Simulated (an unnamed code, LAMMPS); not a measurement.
**Which site? a vacancy of K in glassy 35SiO2-35B2O3-15MgO-15K2O (mol %) (92 atoms)**

Aim: make a vacancy of K at several sites of glassy 35SiO2-35B2O3-15MgO-15K2O (mol %) (92 atoms), relax each, and compare their energies.

Method: Kohn-Sham DFT, PBE, PAW (set soft_2), plane waves, in the unnamed code.

### 1. Set-up

The cell holds 92 atoms: 9 Si, 18 B, 4 Mg, 8 K and 53 O. Cell: a = 10.555 Å, b = 10.555 Å, c = 10.555 Å, α = 90.0°, β = 90.0°, γ = 90.0°. 92 atoms (9 Si, 18 B, 4 Mg, 8 K, 53 O) placed at random at 2.26 g/cm³, melted at 3000 K for 20 ps at fixed volume with the Buckingham and Coulomb pair potential of Guillot and Sator (Geochim. Cosmochim. Acta 71, 1249 (2007)) with the boron terms of Wang et al. (J. Non-Cryst. Solids 498, 294 (2018)). Quenched from 3000 K to 300 K at 20 K/ps and fixed volume, held 10 ps at zero pressure, then minimised at fixed cell.

What the set-up can't give: The quench rate of 20 K/ps far exceeds what a furnace or splat quench reaches, so expect more defects and frozen-in strain than in a real sample. The network of bonds at the start is that of the classical potential that made the cell, and needn't be the one that DFT or experiment would give. Sampling is at Γ alone, for a cell whose shortest periodic width is 11 Å.

### 2. Single point at the start

The forces at the start show how far the geometry lies from a minimum of this functional.

Input file input.yaml:

```yaml
crystal:
  lattice:
    - [10.55479, 0.0, 0.0]
    - [0.0, 10.55479, 0.0]
    - [0.0, 0.0, 10.55479]
  atoms:
    - { symbol: Si, position: [0.04644, 0.14322, 0.20054] }
    - { symbol: Si, position: [0.13183, 0.23351, 0.92473] }
    - { symbol: Si, position: [0.40821, 0.70941, 0.57158] }
    - { symbol: Si, position: [0.92606, 0.50905, 0.08941] }
    - { symbol: Si, position: [0.56128, 0.45781, 0.9041] }
    - { symbol: Si, position: [0.92233, 0.64575, 0.83418] }
    - { symbol: Si, position: [0.4779, 0.0788, 0.70277] }
    - { symbol: Si, position: [0.25947, 0.51137, 0.90409] }
    - { symbol: Si, position: [0.7898, 0.2769, 0.21856] }
    - { symbol: B, position: [0.56958, 0.2653, 0.07418] }
    - { symbol: B, position: [0.42215, 0.44518, 0.2127] }
    - { symbol: B, position: [0.3592, 0.8633, 0.80127] }
    - { symbol: B, position: [0.23395, 0.5196, 0.62852] }
    - { symbol: B, position: [0.59963, 0.50418, 0.62467] }
    - { symbol: B, position: [0.15368, 0.75755, 0.93973] }
    - { symbol: B, position: [0.67117, 0.70258, 0.93095] }
    - { symbol: B, position: [0.77775, 0.45285, 0.43594] }
    - { symbol: B, position: [0.10553, 0.90037, 0.5855] }
    - { symbol: B, position: [0.17116, 0.47919, 0.2233] }
    - { symbol: B, position: [0.34593, 0.15362, 0.05319] }
    - { symbol: B, position: [0.77132, 0.65344, 0.25708] }
    - { symbol: B, position: [0.3161, 0.99261, 0.49255] }
    - { symbol: B, position: [0.0819, 0.15207, 0.66476] }
    - { symbol: B, position: [0.2654, 0.17967, 0.31062] }
    - { symbol: B, position: [0.31752, 0.27245, 0.64778] }
    - { symbol: B, position: [0.10103, 0.86393, 0.18047] }
    - { symbol: B, position: [0.96886, 0.51678, 0.59772] }
    - { symbol: Mg, position: [0.57604, 0.65391, 0.38153] }
    - { symbol: Mg, position: [0.06734, 0.34611, 0.45321] }
    - { symbol: Mg, position: [0.1304, 0.67977, 0.43721] }
    - { symbol: Mg, position: [0.32882, 0.45663, 0.42682] }
    - { symbol: K, position: [0.57752, 0.1905, 0.43357] }
    - { symbol: K, position: [0.83059, 0.03623, 0.4776] }
    - { symbol: K, position: [0.73964, 0.82412, 0.60514] }
    - { symbol: K, position: [0.85588, 0.99763, 0.84282] }
    - { symbol: K, position: [0.51663, 0.95994, 0.21764] }
    - { symbol: K, position: [0.3947, 0.76016, 0.14044] }
    - { symbol: K, position: [0.7994, 0.27662, 0.76085] }
    - { symbol: K, position: [0.77996, 0.95229, 0.08123] }
    - { symbol: O, position: [0.06435, 0.01326, 0.64163] }
    - { symbol: O, position: [0.05475, 0.20279, 0.05688] }
    - { symbol: O, position: [0.78787, 0.71781, 0.86933] }
    - { symbol: O, position: [0.90712, 0.57995, 0.69508] }
    - { symbol: O, position: [0.89741, 0.16749, 0.23805] }
    - { symbol: O, position: [0.69183, 0.75751, 0.26208] }
    - { symbol: O, position: [0.17368, 0.382, 0.91088] }
    - { symbol: O, position: [0.90502, 0.46942, 0.49214] }
    - { symbol: O, position: [0.04426, 0.73652, 0.85518] }
    - { symbol: O, position: [0.61825, 0.32659, 0.96017] }
    - { symbol: O, position: [0.29499, 0.15135, 0.17574] }
    - { symbol: O, position: [0.59116, 0.80353, 0.95088] }
    - { symbol: O, position: [0.931, 0.53224, 0.93848] }
    - { symbol: O, position: [0.42177, 0.02559, 0.56447] }
    - { symbol: O, position: [0.12872, 0.21807, 0.30921] }
    - { symbol: O, position: [0.4105, 0.9849, 0.80422] }
    - { symbol: O, position: [0.06349, 0.4777, 0.14935] }
    - { symbol: O, position: [0.34024, 0.28233, 0.36092] }
    - { symbol: O, position: [0.59149, 0.47096, 0.75144] }
    - { symbol: O, position: [0.42986, 0.22762, 0.70014] }
    - { symbol: O, position: [0.83951, 0.38711, 0.12496] }
    - { symbol: O, position: [0.28435, 0.06418, 0.38609] }
    - { symbol: O, position: [0.2941, 0.45898, 0.17794] }
    - { symbol: O, position: [0.52809, 0.60609, 0.57987] }
    - { symbol: O, position: [0.00177, 0.22533, 0.58107] }
    - { symbol: O, position: [0.2558, 0.82737, 0.87491] }
    - { symbol: O, position: [0.30282, 0.39746, 0.60591] }
    - { symbol: O, position: [0.28641, 0.61687, 0.5419] }
    - { symbol: O, position: [0.50573, 0.36654, 0.14913] }
    - { symbol: O, position: [0.46354, 0.52253, 0.31178] }
    - { symbol: O, position: [0.66828, 0.21018, 0.15389] }
    - { symbol: O, position: [0.26499, 0.15991, 0.9501] }
    - { symbol: O, position: [0.45018, 0.78459, 0.44401] }
    - { symbol: O, position: [0.1111, 0.82572, 0.05415] }
    - { symbol: O, position: [0.6834, 0.44916, 0.53894] }
    - { symbol: O, position: [0.25495, 0.55692, 0.75648] }
    - { symbol: O, position: [0.03102, 0.79613, 0.55749] }
    - { symbol: O, position: [0.40935, 0.47667, 0.92636] }
    - { symbol: O, position: [0.85887, 0.63008, 0.16178] }
    [... 8 atom lines left out ...]
    - { symbol: O, position: [0.47578, 0.16935, 0.04026] }
    - { symbol: O, position: [0.40448, 0.78251, 0.70597] }
    - { symbol: O, position: [0.09972, 0.50075, 0.60226] }
    - { symbol: O, position: [0.63525, 0.58028, 0.9663] }
    - { symbol: O, position: [0.23074, 0.90207, 0.53949] }
    - { symbol: O, position: [0.2045, 0.633, 0.97995] }
kpoints:
  mp_grid: { grid: [1, 1, 1] }
hamiltonian:
  xc: pbe
scf:
  occupations: { method: gaussian, width: 0.025 }
output:
  forces: true
```

On the command line:

```console
> dft run input.yaml --threads 4 --pin off --max-ram 8192MiB --backend cpu --events-out ev --progress --plain --runs-dir out
```

Log:

```text
[...]
Pseudopotentials: kind: paw
Pseudopotential: Si, paw, valence charge 4, recommended cutoff 420 eV (normal), Si.paw
Pseudopotential: B, paw, valence charge 3, recommended cutoff 420 eV (normal), B.paw
Pseudopotential: Mg, paw, valence charge 10, recommended cutoff 420 eV (normal), Mg.paw
Pseudopotential: K, paw, valence charge 9, recommended cutoff 420 eV (normal), K.paw
Pseudopotential: O, paw, valence charge 6, recommended cutoff 420 eV (normal), O.paw
[... 5 lines on functional and potentials left out ...]
Crystal: 92 atoms, lattice volume = 1175.842 Å³
Basis set: ecut = 420 eV, 22983 PW (Γ), exchange–correlation on 144×144×144 points (8 copies of the dense FFT grid, shifted against one another)
Bands: 352, of which v1, the nominal top of the filled ones, is band 260 counted from 1 (259 counted from 0)
Symmetry: 1 space group operations
Space group: P1 (ITA 1), of the structure as read, at distance tolerance 1.1e-4 Å
k-points: 1
[... 11 lines on functional and potentials left out ...]
Initial density: superposition of atomic densities (neutral atoms: chi_scale 0, normalization atom), corrected by the library's trained network
Initial wavefunctions: pseudopotential atomic-orbital guess
[...]
SCF iter   1: F=—  HF=-58682.668324 eV  |F-HF|=—  |Δ(HF+E_count)|=         —  Δρ=3.39e-3  dr2=2.54e-1  ethr=1.77e-3  ⟨swp⟩=7.0  Hψ=1691  notcnv=0  defer=70
preconditioner: auto → Resta (q_TF=auto, 2.381 Å⁻¹)  ε∞=3.3  [insulator: Δε(μ)=2.166 eV  Ē_g=15.619 eV  σ=0.025 eV  W_gap=1.00  n_scr=256 (ndim 8)  ℏωp=23.5 eV  f_vac=0.130  D(μ)=0.00/eV (n_scr^D=0)  ε∞_Penn≈3.3]
SCF iter   2: F=—  HF=-58682.629598 eV  |F-HF|=—  |Δ(HF+E_count)|=   3.87e-2  Δρ=1.84e-3  dr2=6.89e-2  ethr=4.89e-5  ⟨swp⟩=3.0  Hψ=602  notcnv=0  defer=87
SCF iter   3: F=—  HF=-58682.620642 eV  |F-HF|=—  |Δ(HF+E_count)|=   8.96e-3  Δρ=9.51e-4  dr2=2.17e-2  ethr=1.33e-5  ⟨swp⟩=2.0  Hψ=459  notcnv=0  defer=36
automatic band count: iteration 3 solves 301 bands in place of 352: the levels show a gap, and the empty bands left out lie too high to hold charge; the band table lists the bands solved (type scf.n_extra_bands for more)
SCF iter   4: F=—  HF=-58682.616758 eV  |F-HF|=—  |Δ(HF+E_count)|=   3.88e-3  Δρ=3.78e-4  dr2=2.20e-3  ethr=4.17e-6  ⟨swp⟩=2.0  Hψ=459  notcnv=0  defer=36
SCF iter   5: F=—  HF=-58682.616841 eV  |F-HF|=—  |Δ(HF+E_count)|=   8.30e-5  Δρ=2.23e-4  dr2=5.77e-4  ethr=4.22e-7  ⟨swp⟩=2.0  Hψ=512  notcnv=0  defer=36
[...]
SCF iter   9: F=—  HF=-58682.618481 eV  |F-HF|=—  |Δ(HF+E_count)|=   9.11e-7  Δρ=4.28e-6  dr2=2.45e-7  ethr=4.49e-10  ⟨swp⟩=2.0  Hψ=454  notcnv=0  defer=36
SCF iter  10: F=-58682.618481 eV  HF=-58682.618481 eV  |F-HF|=2.50e-8  |Δ(HF+E_count)|=   2.28e-7  Δρ=2.92e-6  dr2=8.41e-8  ethr=1.92e-11  ⟨swp⟩=4.0  Hψ=1069  notcnv=0
SCF 1 converged in 10 iterations: F = -58682.618481 eV  dr2 = 8.41e-8
[...]
SCF converged after 10 iterations
Free energy (F): -58682.618481 eV
Harris-Foulkes:  -58682.618481 eV  (|F-HF|=2.50e-8)
Internal energy: -58682.618481 eV  (E = F + TS)
E sigma→0 (E₀):  -58682.618481 eV
Fermi energy:    5.734604 eV
--- Per-component energies (eV) ---
[...]
Σ components = -58682.618481   (vs F -58682.618481, Δ=0.00e0)
--- Forces (eV/Å), atoms counted from 1 ---
  atom   1  Si     1.77224759    -0.69121039    -1.02830494
  atom   2  Si     1.77497836    -0.09702091     0.22139910
  atom   3  Si     0.23161072     2.17814520     1.21880760
  atom   4  Si     0.17984419     0.07863348     1.07485373
[...]
atom  92  O      0.67671628    -0.68077447     0.73285697
  max |Σ_I F_I| component: 8.17e-5 eV/Å
```

The job ended after 9.3 s (4 threads of Arm Neoverse V2, shared host; peak memory 1.4 GiB; 35 s of CPU time).

Reading the cycles: dr2 is the Hartree energy of the density residual (eV), the measure of convergence; HF is the Harris–Foulkes estimate of the energy, which meets the free energy F at convergence.

The r.m.s. force at the start is 0.98 eV/Å.

(Part 1 of 4 ends here.)

[Logs are printed without paths, hosts, clocks, repeated set-up lines and the standing remarks that a program may print on its own settings, such as how far it seeks lower states.]

[Hosts, paths, dates, database ids (printed as entryN), source tags and the programs' standing remarks are cut or masked in the printed files.]
